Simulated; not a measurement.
## HfN (Fm-3m): from the cell to its phonons

Task: relax HfN (Fm-3m), then find its harmonic phonons.

Main program and level: unnamed code; DFT PBEsol, scalar-relativistic, plane waves, PAW.

Most raw output is cut from this account.

The database entry behind the starting cell differs from later determinations by our own check (about 0.3 % short), so it need not match the best structure at ambient conditions.

### Step 1. The starting structure

It takes space group Fm-3m (No. 225, cubic). Conventional cell: a = 4.512 Å, b = 4.512 Å, c = 4.512 Å, α = 90.00°, β = 90.00°, γ = 90.00°. Nearest to Hf lie 6 N at 2.26 Å. Nearest to N lie 6 Hf at 2.26 Å. Farther neighbours and most contacts between anions are not listed.

### Step 2. Bringing the structure to rest

The cell and atoms are relaxed, since residual forces and stress would shift the frequencies.

input.yaml

```yaml
crystal:
  lattice:
    - [0.0, 2.256, 2.256]
    - [2.256, 0.0, 2.256]
    - [2.256, 2.256, 0.0]
  atoms:
    - { symbol: Hf, position: [0.0, 0.0, 0.0] }
    - { symbol: "N", position: [0.5, 0.5, 0.5] }
kpoints:
  mp_grid: { grid: [20, 20, 20] }
hamiltonian:
  xc: pbesol
scf:
  occupations: { method: gaussian, width: 0.1 }
output:
  forces: true
  stress: true
  eigenvalues: true
relax:
  adjacent_minimum: "off"
  f_tol: 0.005
  max_steps: 80
  cell: { stress_tol: 0.05 }
```

On the command line:

```bash
$ dft run input.yaml --threads 4 --pin off --max-ram 7168MiB --backend cpu --events-out ev --progress --plain --runs-dir out
```

The job ended after 13 s (4 threads of Arm Neoverse N1, shared host; peak memory 0.42 GiB; 50 s of CPU time).

This run has no spin polarisation although its electron count is odd.

Step by step:

```
step  energy less that of the first step (eV)  largest force component (eV/Å)  pressure (GPa)  volume (Å³)
   1                                   0.0000                          0.0000           -1.95        22.96
   2                                  -0.0015                          0.0000            1.05        22.72
   3                                  -0.0015                          0.0000           -0.01        22.81
  4*                                  -0.0010                          0.0000           -0.04        22.81
```

Relaxation steps marked * repeat the geometry before them on a plane-wave basis chosen anew for their cell, so energy and pressure can jump there.

Forces are held to the 48 operations that the run works with; a distortion that breaks them can't arise in this run.

```
conventional cell, symmetrised  before  after  change
                         a (Å)   4.512  4.502  -0.2 %
                         b (Å)   4.512  4.502  -0.2 %
                         c (Å)   4.512  4.502  -0.2 %
              volume (Å³/atom)   11.48  11.40  -0.7 %
```

The relaxed structure:

```xyz
2
Lattice="0.0000 2.2509 2.2509 2.2509 0.0000 2.2509 2.2509 2.2509 0.0000" Properties=species:S:1:pos:R:3 pbc="T T T"
Hf    0.0000    0.0000    0.0000
N     2.2509    2.2509    2.2509
```

This step gave:

```yaml
pressure: -0.03753 GPa
volume_per_atom: 11.40 Å³
gap_on_the_k_mesh: 0 eV
```

In this step the volume went from 11.48 to 11.40 Å³/atom.

### Step 3. Tight relaxation

Phonons need a cell at rest on their own settings, so the relaxation is repeated with tight tolerances on forces and stress, using the mesh and the filling of the phonon run that follows.

input.yaml, the sections that differ from step 2:

```yaml
crystal:
  lattice:
    - [0.0, 2.2508631935, 2.2508631935]
    - [2.2508631935, 0.0, 2.2508631935]
    - [2.2508631935, 2.2508631935, 0.0]
  atoms:
    - { symbol: Hf, position: [0.0, 0.0, 0.0] }
    - { symbol: "N", position: [0.5, 0.5, 0.5] }
scf:
  occupations: { method: methfessel_paxton, width: 0.2 }
relax:
  adjacent_minimum: "off"
  f_tol: 0.001
  max_steps: 60
  cell: { stress_tol: 0.01 }
# kpoints, hamiltonian, output: as in step 2
```

It took 13 s on 4 threads; peak memory 0.42 GiB; 46 s of CPU time.

Little changed from the start: no atom moved by 0.005 Å and no cell edge by 0.1 %.

Numbers from this step:

```yaml
pressure: -8.62e-4 GPa
```

The forces vanish by symmetry and the pressure is -0.001 GPa, within the tolerances set. The cell now holds 11.40 Å³/atom.

### Step 4. Zone-centre response

The zone centre is the only wavevector solved here; it holds the modes that light can see, as far as symmetry allows. No field response is asked, since the mesh shows no gap.

input.yaml, the sections that differ from step 3:

```yaml
crystal:
  lattice:
    - [0.0, 2.2507335673, 2.2507335673]
    - [2.2507335673, 0.0, 2.2507335673]
    - [2.2507335673, 2.2507335673, 0.0]
  atoms:
    - { symbol: Hf, position: [0.0, 0.0, 0.0] }
    - { symbol: "N", position: [0.5, 0.5, 0.5] }
output:
  eigenvalues: true
phonons:
  method: dfpt
# kpoints, hamiltonian, scf: as in step 3
# relax: removed
```

The job ended after 42 s (4 threads; peak memory 1.2 GiB).

Numbers from this step:

```
sum-rule residual before enforcement                    : 5.37e-5 eV/Å²
point group                                             : m-3m
highest optical mode at the zone centre (no LO-TO term) : 503.1 cm⁻¹
lowest optical zone-centre mode                         : 503.1 cm⁻¹
```

Patterns of degenerate modes are one choice out of their space. The modes at Γ (shares of kinetic energy by element, %):

```
mode  frequency (cm⁻¹)  symmetry  Hf %  N %
   1               0.0  acoustic    93    7
   2               0.0  acoustic    93    7
   3               0.0  acoustic    93    7
   4             503.1       T1u     7   93
   5             503.1       T1u     7   93
   6             503.1       T1u     7   93
```

Displacements in mode 6 (503.1 cm⁻¹), the largest set to 1:
```
Hf1  0.00  0.00 -0.08
N2   0.00  0.04  1.00
```

Before it was imposed, the acoustic sum rule was missed by 5.4e-5 eV/Å². Small misses are needed for a sound result but don't prove that mesh and cutoff are converged. The lowest optical mode is real, 503 cm⁻¹.

### Step 5. What came out

```
space group after relaxation (within 0.01 Å)            : Fm-3m
volume per atom                                         : 11.4 Å³
electronic character                                    : no gap on this mesh
highest optical mode at the zone centre (no LO-TO term) : 503 cm⁻¹
lowest optical zone-centre mode                         : 503 cm⁻¹
imaginary modes at Γ (the only wavevector solved)       : none
```

The structure is stable against zone-centre distortions, since no mode there is imaginary; other wavevectors were not solved, so zone-boundary instabilities are untested. The optical modes at Γ form one degenerate level at 503 cm⁻¹. No dispersion was computed. The highest mode in this list at Γ, 503.1 cm⁻¹, is mostly motion of N (93 % of the kinetic energy). With no gap, or one that is small against the smearing, the frequencies hang on the k mesh and the smearing, most of all near Kohn anomalies. The phonon runs are without spin polarisation, although the cell has an odd electron count. Spin-orbit coupling is left out, which can matter for the heavy elements here. These are harmonic frequencies at zero temperature: anharmonic shifts, linewidths and thermal expansion are left out.

[Logs are printed without paths, hosts, clocks, repeated set-up lines and the standing remarks that a program may print on its own settings, such as how far it seeks lower states.]

[Hosts, paths, dates, database ids (printed as entryN), source tags and the programs' standing remarks are cut or masked in the printed files.]
